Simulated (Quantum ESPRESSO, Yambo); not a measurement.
# PbSe (Clausthalite): G0W0 with Yambo, start to end, part 3 of 3

Wanted: ground state, empty states, screening and self-energy for PbSe (Clausthalite).

Quantum ESPRESSO 7.5 and Yambo 5.3.0; PBE and many-body steps on it, plane waves. Known limits of the many-body steps: not at the basis limit; model gap, bands may invert with spin-orbit coupling; exchange with frozen shells missing; no spin-orbit coupling; coarse k mesh.

So far. Step 3 (Bands along the symmetry lines): The gap is 0.297 eV, as in the run before at this level. Step 4 (Empty states on the mesh, 4×4×4 mesh, 383 bands): On this mesh the gap is 0.297 eV.

## 6. Screening and self-energy, 4×4×4 mesh, 383 bands, screening to 217.7 eV

G0W0 replaces the xc potential by the self-energy, built once from these orbitals. Only a window of levels is corrected, while the sums run over the empty bands that the input names.

This step: G0W0 on PBE, plane waves, norm-conserving pseudopotentials.

Contents of gw3.in:

```
HF_and_locXC
gw0
dyson
ppa
em1d
rim_cut
RandQpts= 1000000
RandGvec= 1 RL
EXXRLvcs= 78 Ry
VXCRLvcs= 312 Ry
Chimod= "HARTREE"
% BndsRnXp
 1 | 383 |
%
NGsBlkXp= 16 Ry
% LongDrXp
 1 | 1 | 1 |
%
% GbndRnge
 1 | 383 |
%
DysSolver= "n"
ExtendOut
PPAPntXp= 27.21138 eV
% QPkrange
 3 | 3 | 14 | 17 |
 1 | 1 | 14 | 17 |
%
```

Run with:

```
$ OMP_NUM_THREADS=1 mpirun -n 4 yambo -F gw3.in -J gw3 -C gw3 > gw3.log
```

The program printed:

```text
 Yambo, version 5.3.0

 [02] CORE Variables Setup
 =========================

  [... cell, symmetries and grids as in the set-up ...]

  [02.05] Energies & Occupations
  ==============================

  [X] === General ===
  [X] Electronic Temperature                        :  0.000000  0.000000 [eV K]
  [X] Bosonic    Temperature                        :  0.000000  0.000000 [eV K]
  [X] Finite Temperature mode                       : no
  [X] El. density                                   :  0.52318E+24 [cm-3]
  [X] Fermi Level                                   :  9.490181 [eV]

  [X] === Gaps and Widths ===
  [X] Conduction Band Min                           :  0.297358 [eV]
  [X] Valence Band Max                              :  0.000000 [eV]
  [X] Filled Bands                                  :  15
  [X] Empty Bands                                   :    16   383
  [X] Direct Gap                                    :  0.297358 [eV]
  [X] Direct Gap localized at k                     :  3
  [X] Indirect Gap                                  :  0.297358 [eV]
  [X] Indirect Gap between kpts                     :  3  3
  [X] Last valence band width                       :  3.228433 [eV]
  [X] 1st conduction band width                     :  4.417936 [eV]

 [03] Transferred momenta grid and indexing
 ==========================================

 IBZ Q-points                                      :   8
 BZ  Q-points                                      :   64

 K/Q-points units:
 rlu = crystal or reduced units; cc = cartesian coordinates; iku = interal k-units

 Q [1]          [rlu]:  0.000000  0.000000  0.000000
 Q [2]          [rlu]: -0.51579E-17 -0.51579E-17  0.25000
 Q [3]          [rlu]:  0.10316E-16  0.10316E-16 -0.50000
 Q [4]          [rlu]:  0.93036E-17  0.25000      0.25000
 Q [5]          [rlu]:  0.22598E-16  0.25000      0.50000
 Q [6]          [rlu]:  0.10316E-16  0.25000     -0.25000
 Q [7]          [rlu]: -0.18607E-16 -0.50000     -0.50000
 Q [8]          [rlu]:  0.250000 -0.500000 -0.250000

 [04] Coloumb potential Random Integration (RIM)
 ===============================================

  [04.01] RIM initialization
  ==========================

  * Diagonal components only detected *

  8 x (sBL volume)        :  0.080128 [a.u.]
  sBZ random points       :  1000000
  Points outside the sBZ  :   7987327
  RL volume               :  0.641021 [a.u.]
  Integrated volume       :  0.642038 [a.u.]

  [04.02] RIM integrals
  =====================

  Gamma point sphere radius             :  0.078201 [a.u.]
  Points outside the sphere             :   799513
  [Int_sBZ(q=0) 1/q^2]*(Vol_sBZ)^(-1/3) =:  7.764325
                                 should be <:  7.795600

  Summary of Coulomb integrals for non-metallic bands |Q|[au] RIM/Bare

  Q [1] 0.100000E-4 0.995988 * Q [2] 0.235200 1.066323
  Q [4] 0.271586 1.065367 * Q [6] 0.384081 1.027419
  Q [5] 0.450374 1.020609 * Q [3] 0.470401 1.018019
  Q [7] 0.543172 1.014680 * Q [8] 0.607285 1.011727

 [05] Dipoles
 ============

  [05.01] Setup: observables and procedures
  =========================================

 [06] Dynamic Dielectric Matrix (PPA)
 ====================================

 [WR./gw3//ndb.pp]---------------------------------------------------------------
  Brillouin Zone Q/K grids (IBZ/BZ)                :    8   64    8   64
  RL vectors                                       :   5577 [WF]
  Coulomb cutoff potential                         : none
  Electronic Temperature                           :  0.000000 [K]
  Bosonic    Temperature                           :  0.000000 [K]
  PPA    diel. fun.  energies                      : Perdew, Burke & Ernzerhof(X)+Perdew, Burke & Ernzerhof(C)
  wavefunctions                                    : Perdew, Burke & Ernzerhof(X)+Perdew, Burke & Ernzerhof(C)
  Global Gauge                                     : length
  X matrix size                                    :   459
  X band range                                     :     1   383
  X e/h energy range                               : -1.000000 -1.000000 [eV]
  X Time ordering                                  : R
  X Hxc Kernel                                     : HARTREE
  X Drude frequency                                :  0.000000  0.000000
  X poles                                          :  100.0000 [o/o]
  RL vectors in the sum                            :   5577
  [r,Vnl] included                                 : yes
  Field direction                                  :  0.577350E-5  0.577350E-5  0.577350E-5
  BZ energy Double Grid                            : no
  BZ energy DbGd points                            : 0
  BZ Q point size factor                           : -1.000000
  X Optical Averaged directions                    : none

 [07] Local Exchange-Correlation + Non-Local Fock
 ================================================

 [VXC] Plane waves :   35845
 [EXS] Plane waves :   4621

 QP @ state[ 1 ] K range:  1  1
 QP @ state[ 1 ] b range:  14  17
 QP @ state[ 2 ] K range:  3  3
 QP @ state[ 2 ] b range:  14  17

 [xc] Functional : Perdew, Burke & Ernzerhof(X)+Perdew, Burke & Ernzerhof(C)
 [xc] LIBXC used to calculate xc functional
  PP Number of Atomic Species                      :  2
  NLCC RL compoments                               :   35845
  PP Number of Atomic Species                      :  2
  NLCC RL compoments                               :   35845

 [xc] E_xc :  -19.08799 [Ha]
      E_xc :  -38.17599 [Ry]

  Local XC kind (lXC) : Perdew, Burke & Ernzerhof(X)+Perdew, Burke & Ernzerhof(C)
  Non-Local XC kind (nlXC) : Hartree-Fock

  Corrections @ K [1] :  [eV]
 <14|nlXC|14> = -16.43774 -0.37849E-18 <14|lXC|14> = -12.86988  0.23602E-16
 <15|nlXC|15> = -16.43782 -0.13833E-16 <15|lXC|15> = -12.86988 -0.18074E-22
 <16|nlXC|16> = -7.696188  0.14896E-17 <16|lXC|16> = -11.27096  0.14141E-22
 <17|nlXC|17> = -7.696511  0.22392E-18 <17|lXC|17> = -11.27096 -0.50010E-22

  Corrections @ K [3] :  [eV]
 <14|nlXC|14> = -16.47740  0.62012E-17 <14|lXC|14> = -13.26468 -0.28323E-15
 <15|nlXC|15> = -15.67750 -0.85438E-17 <15|lXC|15> = -13.74334  0.14659E-15
 <16|nlXC|16> = -7.482055 -0.13689E-17 <16|lXC|16> = -9.980298 -0.14161E-15
 <17|nlXC|17> = -7.550706 -0.30061E-17 <17|lXC|17> = -10.23808 -0.11801E-15

 [08] Dyson equation: Newton solver
 ==================================

  [08.01] G0W0 (W PPA)
  ====================

  [  GW  ] Bands range     :     1   383
  [GW/PPA] G damping       :  0.100000 [eV]

  QP @ state[ 1 ] K range:  1  1
  QP @ state[ 1 ] b range:  14  17
  QP @ state[ 2 ] K range:  3  3
  QP @ state[ 2 ] b range:  14  17

   Sc/G bands                                       :     1   383
   Sc/G damping                                     :  0.100000 ev
   Sc bands terminator                              : no
   Sx RL components                                 :   4621

   QP @ state[ 1 ] K range                          :  1  1
   QP @ state[ 1 ] b range                          :  14  17
   QP @ state[ 2 ] K range                          :  3  3
   QP @ state[ 2 ] b range                          :  14  17
   GF energies kind                                 : Perdew, Burke & Ernzerhof(X)+Perdew, Burke & Ernzerhof(C)
   GF WF`s kind                                     : Perdew, Burke & Ernzerhof(X)+Perdew, Burke & Ernzerhof(C)
   Xs energies kind                                 : Perdew, Burke & Ernzerhof(X)+Perdew, Burke & Ernzerhof(C)
   Xs WF`s kind                                     : Perdew, Burke & Ernzerhof(X)+Perdew, Burke & Ernzerhof(C)

 [11] Game Over & Game summary
```

Numbers from this step:

| Item | Value |
| --- | --- |
| G0W0 gap on the points computed | 0.7991 eV |
| starting gap on the mesh | 0.2974 eV |
| k of the valence top | 0, 0, -0.5 |
| k of the conduction bottom | 0, 0, -0.5 |
| least direct G0W0 gap on the computed points | 0.7991 eV |
| Z at the valence top | 0.7935 |
| Z at the conduction bottom | 0.8084 |

The gap on the mesh goes from 0.30 eV to 0.80 eV, a correction of +0.50 eV.

Limits: finite bands, cutoff and mesh; model gap, bands may invert with spin-orbit coupling; exchange with frozen shells missing; no spin-orbit coupling; coarse k mesh. v1 is the top filled band, c1 the lowest empty one. Levels before and after the correction, in eV, zero at the valence-band top of each column:

```
           conduction bottom  valence top
Kohn-Sham               0.30         0.00
     G0W0               0.80         0.00
```

```
                   level  energy (eV)
Kohn-Sham  (0 0 -0.5) v2       -1.467
Kohn-Sham  (0 0 -0.5) v1        0.000
Kohn-Sham  (0 0 -0.5) c1        0.297
Kohn-Sham  (0 0 -0.5) c2        1.701
     G0W0  (0 0 -0.5) v2       -1.528
     G0W0  (0 0 -0.5) v1        0.000
     G0W0  (0 0 -0.5) c1        0.799
     G0W0  (0 0 -0.5) c2        2.260
```

## 7. Where the time went

Times are wall times on the hardware named with each run, good to a factor of about two.

```
                          step    time  memory (GiB)
                  ground state   7.6 s          0.28
bands along the symmetry lines   6.4 s          0.24
      empty states on the mesh    50 s          0.84
```

## 8. Results

```json
{
  "PBE gap": "0.30 eV, direct",
  "G0W0 gap on the mesh": "0.80 eV",
  "GW settings": "4×4×4 mesh, 383 bands, screening to 217.7 eV, Godby-Needs plasmon pole",
  "known limits": "not at the basis limit; model gap, bands may invert with spin-orbit coupling; exchange with frozen shells missing; no spin-orbit coupling; coarse k mesh"
}
```

G0W0 moves the gap on the mesh from 0.30 eV to 0.80 eV (+0.50 eV), with Z of 0.79 and 0.81 at the edges. Only 2 of the mesh's irreducible points were corrected, so a valley elsewhere could overtake. The dearest step here is «screening and self-energy». Bands and cutoff are finite, so the gap is not at the basis limit. The miss can reach some tenths of an eV and take either sign; the mesh is an error of its own. In the G0W0 run levels were corrected at 2 k points alone, so a gap called «on the mesh» is the least over those, and an edge elsewhere would be missed. The 4×4×4 mesh is coarse for this cell, which bears on the long-range parts of exchange and screening. Where an edge is built on 6p states of lead, bismuth or thallium, scalar-relativistic gaps usually stand too wide, by a few tenths to over one eV. With atoms this heavy and so narrow a gap, spin-orbit coupling can invert the bands. These scalar-relativistic gaps are then model values, not to be set against experiment, and a spin-orbit change taken from DFT can't simply be added. The norm-conserving file of at least one element keeps a d shell over frozen s and p shells of the same row. Exchange with those shells is missing from the self-energy, an error of 0.3 to 0.9 eV in cases checked, whose sign depends on which edge lies on those atoms.

[Paths, hosts, dates, memory and timing lines, banners, echoed tables and standing remarks are left out of the program output.]

[Logs are printed without paths, hosts, clocks, repeated set-up lines and the standing remarks that a program may print on its own settings, such as how far it seeks lower states.]

[Runs of the session that timed out or met a known fault of the program may be left out.]

[Hosts, paths, dates, database ids (printed as entryN), source tags and the programs' standing remarks are cut or masked in the printed files.]
